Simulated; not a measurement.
## GaP (F-43m): Ga_i (6-fold void), q = +1

Wanted: the geometry of Ga_i (6-fold void) at charge +1 in GaP (F-43m), and the states that it brings. We take a cell of 54 host atoms with 1 Ga put in.

Method: plane-wave PAW DFT, r2SCAN and HSE06; relaxation and single points of a defect supercell at fixed charge in a uniform background.

Most raw output is cut from this account.

## 1. The structure

The cell holds 55 atoms: 28 Ga and 27 P. Its edges and angles: a = 11.565 Å, b = 11.565 Å, c = 11.565 Å, α = 60.0°, β = 60.0°, γ = 60.0°. It derives from GaP (space group F-43m). Nearest the centre at fractional (0.292, 0.792, 0.792): Ga55 at 0.00 Å, Ga35 at 2.26 Å, Ga31 at 2.26 Å, Ga23 at 2.26 Å, P16 at 2.26 Å, P12 at 2.26 Å, P18 at 2.26 Å, P54 at 3.54 Å. The cell carries charge +1.

Structure file:

```xyz
55
Lattice="0.0000 8.1774 8.1774 8.1774 0.0000 8.1774 8.1774 8.1774 0.0000" Properties=species:S:1:pos:R:3 pbc="T T T"
Ga    0.0000    0.0000    0.0000
P     4.0887    4.0887    4.0887
Ga    2.7258    2.7258    0.0000
P     6.8145    6.8145    4.0887
Ga    5.4517    5.4517    0.0000
P     9.5404    9.5404    4.0887
Ga    2.7258    0.0000    2.7258
P     6.8145    4.0887    6.8145
Ga    5.4516    2.7258    2.7258
P     9.5403    6.8145    6.8145
Ga    8.1774    5.4517    2.7258
P    12.2662    9.5404    6.8145
Ga    5.4517    0.0000    5.4517
P     9.5404    4.0887    9.5404
Ga    8.1774    2.7258    5.4517
P    12.2662    6.8145    9.5404
Ga   10.9033    5.4517    5.4517
P    14.9920    9.5404    9.5404
Ga    0.0000    2.7258    2.7258
P     4.0887    6.8145    6.8145
Ga    2.7258    5.4516    2.7258
P     6.8145    9.5403    6.8145
Ga    5.4517    8.1774    2.7258
P     9.5404   12.2662    6.8145
Ga    2.7258    2.7258    5.4516
P     6.8145    6.8145    9.5403
Ga    5.4516    5.4516    5.4516
P     9.5403    9.5403    9.5403
Ga    8.1774    8.1774    5.4516
P    12.2662   12.2662    9.5403
Ga    5.4517    2.7258    8.1774
P     9.5404    6.8145   12.2662
Ga    8.1774    5.4516    8.1774
P    12.2662    9.5403   12.2662
Ga   10.9033    8.1774    8.1774
P    14.9920   12.2662   12.2662
Ga    0.0000    5.4517    5.4517
P     4.0887    9.5404    9.5404
Ga    2.7258    8.1774    5.4517
P     6.8145   12.2662    9.5404
Ga    5.4517   10.9033    5.4517
P     9.5404   14.9920    9.5404
Ga    2.7258    5.4517    8.1774
P     6.8145    9.5404   12.2662
Ga    5.4516    8.1774    8.1774
P     9.5403   12.2662   12.2662
Ga    8.1774   10.9033    8.1774
P    12.2662   14.9920   12.2662
Ga    5.4517    5.4517   10.9033
P     9.5404    9.5404   14.9920
Ga    8.1774    8.1774   10.9033
P    12.2662   12.2662   14.9920
Ga   10.9033   10.9033   10.9033
P    14.9920   14.9920   14.9920
Ga   12.9477    8.8589    8.8589
```

The host's dielectric constants go in as inputs: 10.68 for the electrons alone, 12.72 with the ions, computed on the host (DFPT, PBEsol).

The cell's shortest repeat is 11.6 Å.

## 2. Relaxing the atoms, r2SCAN

Each atom starts 0.05 Å or so off its site in a random direction: a symmetric start keeps its symmetry, and would miss off-centre moves and Jahn–Teller distortions. Forces are taken on a 2×2×2 shifted mesh. The cell holds 1 electron fewer than the neutral one, with a uniform background that keeps it neutral on the whole.

qp1.relax/input.yaml

```yaml
crystal:
  lattice:
    - [0.0, 2.7258125, 2.7258125]
    - [2.7258125, 0.0, 2.7258125]
    - [2.7258125, 2.7258125, 0.0]
  atoms:
    - { symbol: Ga, position: [0.0, 0.0, 0.0] }
    - { symbol: P, position: [0.75, 0.75, 0.75] }
  supercell: [3, 3, 3]
  defects:
    - { interstitial: { symbol: Ga, position: [0.291667, 0.791667, 0.791667] } }
total_charge: 1
basis:
  ecutwfc: 500
  xc_grid: 2
hamiltonian:
  xc: r2scan
  pseudopotentials: { kind: paw, paw: { folder: soft_1 } }
kpoints:
  mp_grid: { grid: [2, 2, 2], shift: [0.5, 0.5, 0.5] }
scf:
  occupations: { method: fixed }
  max_iter: 60
output:
  forces: true
  charged_corrections:
    epsilon: 10.68
    static_epsilon: 12.72
    defect_position: [0.291667, 0.791667, 0.791667]
relax:
  f_tol: 0.02
  max_steps: 60
  random_displacement: { amplitude: 0.05, seed: 8847 }
checkpoint:
  write: "../qp1.relax.run"
  compress: false
  write_wavefunctions: true
  write_every: 100000
```

On the command line:

```sh
> dft run input.yaml --threads 32 --pin off --max-ram 84787MiB --backend cuda --events-out ev --progress --plain --runs-dir out --max-vram 78GiB
```

It took 12 s on 1 × NVIDIA GB200 with 32 threads of Arm Neoverse V2, shared host; peak memory 3 GiB; 45 s of CPU time.

Step by step:

```
step  energy less that of the first step (eV)  largest force component (eV/Å)
   1                                   0.0000                          3.5231
   2                                  -2.0494                          1.5268
   3                                  -2.6858                          0.9986
   4                                  -3.0117                          0.7308
   5                                  -3.2848                          0.5626
   6                                  -3.4673                          0.3084
   7                                  -3.5469                          0.0640
   8                                  -3.5515                          0.0085
```

The atoms that moved most (Å, from the sites as typed, ahead of the random displacement, the mean shift of all atoms taken out):

```
atom      dx      dy      dz  length
Ga55  -0.667   0.665   0.665   1.153
Ga35  -0.092  -0.116  -0.115   0.187
Ga23   0.115  -0.113   0.091   0.185
Ga31   0.114   0.090  -0.114   0.185
Ga53  -0.086   0.086   0.087   0.150
 P10  -0.047  -0.073  -0.073   0.113
  P4   0.071  -0.071   0.045   0.110
  P8   0.071   0.045  -0.071   0.110
```

The largest force component ends at 0.0085 eV/Å, within the tolerance of 0.02 eV/Å. The energy fell by 3.55 eV, counted from the randomly displaced start.

Neighbours of Ga55 at the end:

```
atom  distance (Å)
Ga23         2.536
Ga31         2.536
Ga35         2.537
Ga53         2.538
 P16         2.759
 P12         2.759
 P18         2.762
 P28         2.765
 P30         2.767
 P34         2.767
```

## 3. Single point

This run also reports how far each state near the gap is spread.

qp1.semi/input.yaml

```yaml
crystal:
  checkpoint: "../qp1.relax.run"
  host: checkpoint
total_charge: 1
basis:
  ecutwfc: 500
  xc_grid: 2
hamiltonian:
  xc: r2scan
  pseudopotentials: { kind: paw, paw: { folder: soft_1 } }
kpoints:
  mp_grid: { grid: [2, 2, 2], shift: [0.5, 0.5, 0.5] }
scf:
  occupations: { method: fixed }
  max_iter: 60
output:
  forces: true
  charged_corrections:
    epsilon: 10.68
    static_epsilon: 12.72
    defect_position: [0.291667, 0.791667, 0.791667]
  eigenvalues: true
  eigenstates: { localisation: true }
checkpoint:
  read: "../qp1.relax.run"
  write: "../qp1.semi.run"
  compress: false
  write_wavefunctions: false
  write_every: 100000
```

Wall time 3.1 s (1 × NVIDIA GB200 with 32 threads); peak memory 2 GiB.

From eigenstates.tsv, first k-point; energies on the run's zero. The participation number counts the atoms that a state is spread over, of 55; bands count from 0.

```
spin  band  energy (eV)  occupation  participation  largest share on  share
both   243        6.150        2.00           45.8               P38   0.04
both   244        6.371        2.00           45.4               P44   0.03
both   245        6.371        2.00           45.4                P2   0.03
both   246        6.941        2.00           42.6               P38   0.03
both   247        6.942        2.00           42.6               P38   0.03
both   248        7.114        2.00           12.6              Ga55   0.24
both   249        8.983        0.00           36.1              Ga55   0.07
both   250        9.171        0.00           51.6               P18   0.03
both   251        9.172        0.00           51.7              Ga53   0.03
both   252        9.274        0.00           47.1              Ga35   0.04
both   253        9.366        0.00           45.5               P38   0.04
```

Under r2SCAN at the first k-point of a 2×2×2 shifted mesh, the highest filled state is spread over 13 of 55 atoms, and the lowest empty one, 1.87 eV above it, is spread over 36 of 55 atoms.

## 4. Single point, HSE06

Exact exchange opens the gap and lessens the self-interaction that spreads bound carriers; this run is a single point, since a relaxation would cost many times more. This run also reports how far each state near the gap is spread.

qp1.hybm/input.yaml, as its differences from qp1.semi/input.yaml of step 3:

```diff
@@ -5,6 +5,6 @@
 basis:
-  ecutwfc: 500
+  ecutwfc: 420
   xc_grid: 2
 hamiltonian:
-  xc: r2scan
+  xc: hse06
   pseudopotentials: { kind: paw, paw: { folder: soft_1 } }
@@ -24,4 +24,3 @@
 checkpoint:
-  read: "../qp1.relax.run"
-  write: "../qp1.semi.run"
+  write: "../qp1.hybm.run"
   compress: false
```

Wall time 26 s (1 × NVIDIA GB200 with 32 threads); peak memory 4.1 GiB; 2.1 min of CPU time.

Under HSE06 at a 2×2×2 shifted mesh the largest force component on this structure is 0.06 eV/Å.

Under HSE06 at the first k-point of a 2×2×2 shifted mesh, the highest filled state is spread over 12 of 55 atoms, and the lowest empty one, 2.20 eV above it, is spread over 35 of 55 atoms.

From the caveats of place-levels on the HSE06 run of this state at a 2×2×2 shifted mesh, each cut to its opening words:

- charge +1: how wide its charge is, is not read beside other atoms or cores, and a band state would take no correction

## 5. Results

```json
{
 "charge": "+1",
 "total moment": "none, the run has no spin polarisation",
 "energy gained in the first finished relaxation of this state as set up": "3.55 eV, from the start as set up",
 "largest displacement from the places given at the start (r2SCAN)": "1.15 Å",
 "neighbours of Ga55 (r2SCAN)": "Ga 2.54, Ga 2.54, Ga 2.54, Ga 2.54, P 2.76, P 2.76, P 2.76, P 2.77, P 2.77, P 2.77 Å",
 "correction by place-levels, image charge and alignment (HSE06)": "0.36 eV",
 "highest filled state at the first k-point (r2SCAN, 2×2×2 shifted mesh)": "spread over 13 of 55 atoms",
 "lowest empty state at the first k-point (r2SCAN, 2×2×2 shifted mesh)": "1.87 eV above it, spread over 36 of 55 atoms",
 "highest filled state at the first k-point (HSE06, 2×2×2 shifted mesh)": "spread over 12 of 55 atoms",
 "lowest empty state at the first k-point (HSE06, 2×2×2 shifted mesh)": "2.20 eV above it, spread over 35 of 55 atoms"
}
```

**Reading.** At charge +1 the cell relaxes by 3.55 eV from its start (a figure that depends in part on that start) in its first finished relaxation; after the last one (r2SCAN) atoms stand up to 1.15 Å from the places given at the start; at the first k-point (r2SCAN, 2×2×2 shifted mesh) the highest filled state is spread over 13 of 55 atoms and the lowest empty one lies 1.87 eV above it. place-levels (HSE06) holds charge +1 at 0 μB, and puts (+2/+1) at 0.16 eV (no change of the lowest state) and (+1/0) at 2.26 eV above the valence top, with a gap of 2.29 eV. The energy fell by 3.551 eV from the randomly displaced start; against the sites as typed, Ga55 ends farthest off, by 1.15 Å, once the mean shift is taken out. Ga55 ends 1.15 Å from where it was put, so the defect's name tells the start alone. Limits (r2SCAN results): r2SCAN makes the gap too small and tends to spread out bound carriers.

[Logs are printed without paths, hosts, clocks, repeated set-up lines and the standing remarks that a program may print on its own settings, such as how far it seeks lower states.]

[Hosts, paths, dates, database ids (printed as entryN), source tags and the programs' standing remarks are cut or masked in the printed files.]

[A defect's name tells the site on which it was built; relaxed atoms can leave that site.]

[For some hosts the program warned that the k-mesh of the response run may be too coarse for force constants and the static dielectric constant; such warnings are not shown here.]
